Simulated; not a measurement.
# Electron-phonon coupling of LaSi₃Rh from its superconducting transition temperature, by McMillan's formula inverted

The transition temperature of a superconductor is easily measured; the electron-phonon coupling constant λ behind it is not. Turning McMillan's formula round gives a value of λ that can be set beside one computed from first principles. For LaSi₃Rh, a tetragonal metal whose crystal lacks a centre of inversion, this tests whether ordinary phonon pairing of the computed strength accounts for the observed transition.

## From the gap equations to an exponent

We set $\hbar=k_B=1$ in the derivation. At $T_c$ the gap is vanishingly small, and the isotropic Eliashberg equations are linear in it. On the Matsubara frequencies $\omega_n=(2n+1)\pi T$ they read

$$Z_n\Delta_n=\pi T\sum_{|\omega_m|<\omega_c}\left[\lambda(n-m)-\mu^*\right]\frac{\Delta_m}{|\omega_m|},$$

$$Z_n=1+\frac{\pi T}{\omega_n}\sum_m\lambda(n-m)\,\mathrm{sgn}\,\omega_m .$$

Here $\omega_c$ is a cut-off of the order of the phonon frequencies, and $\mu^*$ is the Coulomb repulsion already scaled down to it from the electronic cut-off. The phonon attraction is

$$\lambda(l)=2\int_0^\infty\frac{\omega\,\alpha^2F(\omega)}{\omega^2+(2\pi Tl)^2}\,d\omega,\qquad \lambda\equiv\lambda(0).$$

The first approximation is the square well: $\lambda(n-m)$ is replaced by the constant λ inside the cut-off.

In the sum for $Z_n$ with $n\ge0$, the terms with $|n-m|>n$ cancel in pairs, because λ(l) is even and the sign function is odd. There remain $2n+1$ terms, each equal to λ in this approximation, so that

$$Z=1+\frac{\pi T}{(2n+1)\pi T}(2n+1)\lambda=1+\lambda .$$

The right side of the gap equation no longer depends on $n$, so Δ is constant in the well and cancels:

$$1+\lambda=(\lambda-\mu^*)\,\pi T_c\sum_{|\omega_m|<\omega_c}\frac{1}{|\omega_m|}.$$

With $N=\omega_c/(2\pi T_c)$ positive frequencies, and $N$ large, the sum is

$$2\sum_{m=0}^{N-1}\frac{1}{2m+1}\simeq\ln N+\gamma+2\ln2=\ln\frac{2e^{\gamma}\omega_c}{\pi T_c},$$

where γ is Euler's constant. Hence

$$T_c=\frac{2e^{\gamma}}{\pi}\,\omega_c\exp\left[-\frac{1+\lambda}{\lambda-\mu^*}\right].$$

This is the BCS form, with $1/N(0)V$ replaced by $(1+\lambda)/(\lambda-\mu^*)$.

## McMillan's numbers and the inversion

A real phonon kernel is not a square well. McMillan kept the structure of the exponent and fitted its coefficients to numerical solutions of the Eliashberg equations:

$$T_c=P\exp\left[-\frac{1.04(1+\lambda)}{\lambda-\mu^*(1+0.62\lambda)}\right].$$

The numbers 1.04 and 0.62 are therefore fitted, not derived. McMillan's prefactor is $P=\Theta_D/1.45$; Allen and Dynes replaced it by $\omega_{log}/1.2$.

With $L=\ln(P/T_c)$ the formula becomes

$$L\left[\lambda(1-0.62\mu^*)-\mu^*\right]=1.04+1.04\lambda,$$

which is linear in λ and gives

$$\lambda=\frac{1.04+\mu^*L}{(1-0.62\mu^*)L-1.04}.$$

As $T_c\to0$, $L$ grows without bound and λ tends to $\mu^*/(1-0.62\mu^*)$. This is the attraction that just balances the repulsion, as it should be.

## The numbers for LaSi₃Rh

| quantity | symbol | value | unit | origin |
| --- | --- | --- | --- | --- |
| measured transition temperature: zero-field transition | $T_c$ | 2.16 | K | measured [1] |
| Debye temperature from the second moment of the phonon spectrum | $\Theta_D$ | 449 | K | computed [2] |
| logarithmic mean phonon energy of the coupling spectrum | $\hbar\omega_{log}$ | 21.77 | meV | computed [2] |
| Coulomb pseudopotential | $\mu^*$ | 0.13 | – | chosen condition |
| a second value | $\mu^*_2$ | 0.1 | – | chosen condition |
| meshes of the full calculation: k mesh of the density; phonon wavevectors solved; fine mesh of the Fermi-surface sums (the scattering mesh) | $\text{meshes}$ | 12×12×12; 4×4×4; 20×20×20 | – | computed [2] |
| size of the change of λ between the two finest scattering meshes | $\delta\lambda$ | 4.3 | % | computed [2] |

[1] Measured: "Specific heat and $\mu$SR study on the noncentrosymmetric superconductor LaRhSi3" (2011, arXiv:1108.0193); magnetic susceptibility, resistivity and specific heat; arc-melted annealed polycrystal.

[2] Computed: unnamed code, DFT PBEsol, scalar-relativistic, plane waves, PAW.

Constants: $k_B$ = 8.6173×10⁻⁵ eV/K.

**Debye prefactor.** McMillan used the calorimetric Debye temperature; the value from the second moment of the computed phonon spectrum takes its place here.

$$L_\Theta=\ln\frac{449\ \text{K}}{1.45\times2.16\ \text{K}}=4.965$$

With $\mu^*=0.13$,

$$\lambda_\Theta=\frac{1.04+0.13\times4.965}{(1-0.62\times0.13)\times4.965-1.04}=\frac{1.685}{3.525}=0.478 .$$

**Logarithmic prefactor.** The phonon energy is first turned into a temperature:

$$P=\frac{\hbar\omega_{log}}{1.2\,k_B}=\frac{21.77\times10^{-3}\ \text{eV}}{1.2\times8.6173\times10^{-5}\ \text{eV/K}}=210.5\ \text{K}$$

$$L_{log}=\ln\frac{210.5\ \text{K}}{2.16\ \text{K}}=4.579$$

With the same $\mu^*=0.13$,

$$\lambda_{log}=\frac{1.04+0.13\times4.579}{(1-0.62\times0.13)\times4.579-1.04}=\frac{1.635}{3.170}=0.516 .$$

**Weaker repulsion.** With $\mu^*=0.10$ and the same logarithm,

$$\lambda_{log}(\mu^*_2)=\frac{1.04+0.10\times4.579}{(1-0.62\times0.10)\times4.579-1.04}=\frac{1.498}{3.255}=0.460 .$$

## Against the computed coupling

| quantity | by hand | reference | unit | hand value less reference |
| --- | --- | --- | --- | --- |
| coupling from T_c, Debye prefactor | 0.478 | 0.456 (a) | – | +0.022 (+4.8 %) |
| coupling from T_c, ω_log prefactor | 0.516 | 0.456 (a) | – | +0.0600 (+13.2 %) |
| coupling from T_c, ω_log prefactor, second μ* | 0.460 | 0.456 (a) | – | +0.0040 (+0.9 %) |

(a) Full calculation, as in [2].

The reference is the integral of the α²F computed with PBEsol, not a measured coupling. It still changes by 4.3 %, or about 0.02, between the two finest scattering meshes, and it is not yet converged in that mesh.

The inversion with $\omega_{log}$ and $\mu^*=0.10$ agrees with it well within this scatter. With $\mu^*=0.13$ the inverted value is higher by 0.060. The choice of $\mu^*$ is shown to matter most: lowering it to 0.10 removes 0.056 of that difference. Refining the scattering mesh has so far raised the computed λ, and a further rise as large as the last would remove about a third of the difference.

The smaller miss of the Debye prefactor at $\mu^*=0.13$ does not favour that prefactor. Light silicon atoms raise the second moment of the spectrum, whether or not their fast vibrations couple strongly, and a larger $P$ lowers the inverted λ. This offsets part of the effect of the larger $\mu^*$. Solving the gap equations in full with the computed α²F gives a transition temperature much nearer to that of the formula with $\omega_{log}$ than with the Debye prefactor, so $\omega_{log}$ is the better scale for this compound.

Although $\omega_{log}$ comes from the same α²F as the reference, it is a normalised mean: multiplying α²F by a constant leaves it unchanged. The computed strength of the coupling has therefore not been put into the inversion.

The measured transition thus implies λ between about 0.46 and 0.52, and the computed coupling lies at the lower edge of that range. Phonon pairing of the computed strength is compatible with the observed $T_c$, provided the repulsion is near the lower of the two chosen values.

The formula assigns all pairing and pair breaking to two constants. Spin fluctuations would make the inverted λ too small, and gap anisotropy makes it too large. The full calculation shows that the anisotropy matters little here: it is worth only about 0.01 in λ. In this crystal the missing inversion centre also lets spin-orbit coupling split the bands, an effect absent from both the formula and the scalar-relativistic reference.

## What limits the accuracy

Write $D=(1-0.62\mu^*)L-1.04$ for the denominator. Differentiating the inverted formula gives

$$\frac{\partial\lambda}{\partial\mu^*}=\frac{L(1+0.62\lambda)}{D},\qquad \frac{\partial\lambda}{\partial L}=-\frac{1.04(1+0.38\mu^*)}{D^2}.$$

For the $\omega_{log}$ prefactor at $\mu^*=0.13$ these are about 1.9 and −0.11. A doubt of 0.03 in $\mu^*$ therefore moves λ by nearly 0.06, whereas an error of 5 % in $\omega_{log}$ or in $T_c$ moves it by only about 0.005. The Coulomb pseudopotential is the limiting input.

Read the other way, the derivative with respect to $L$ shows why predicting $T_c$ is harder: a change of only 0.01 in λ shifts $T_c$ by nearly a tenth.

Wall times in the study that this comes from, which may hold more runs than are used here (PBEsol, LaSi3Rh, 5 atoms, cutoff 420 eV), all on 1 × NVIDIA GB200 (shared by up to 2 runs) with 16 threads of Arm Neoverse V2, shared host:

| run | k-mesh | q-mesh | dense mesh | wall time |
| --- | --- | --- | --- | --- |
| cell relaxation | 8×8×8 | – | – | 6.1 s |
| cell relaxation | 10×10×10 | – | – | 9 s |
| DFPT phonons and electron-phonon coupling | 12×12×12 | 4×4×4 | 20×20×20 | 5.4 min |

[Starting structures of one or more of these runs were taken from the Materials Project.]
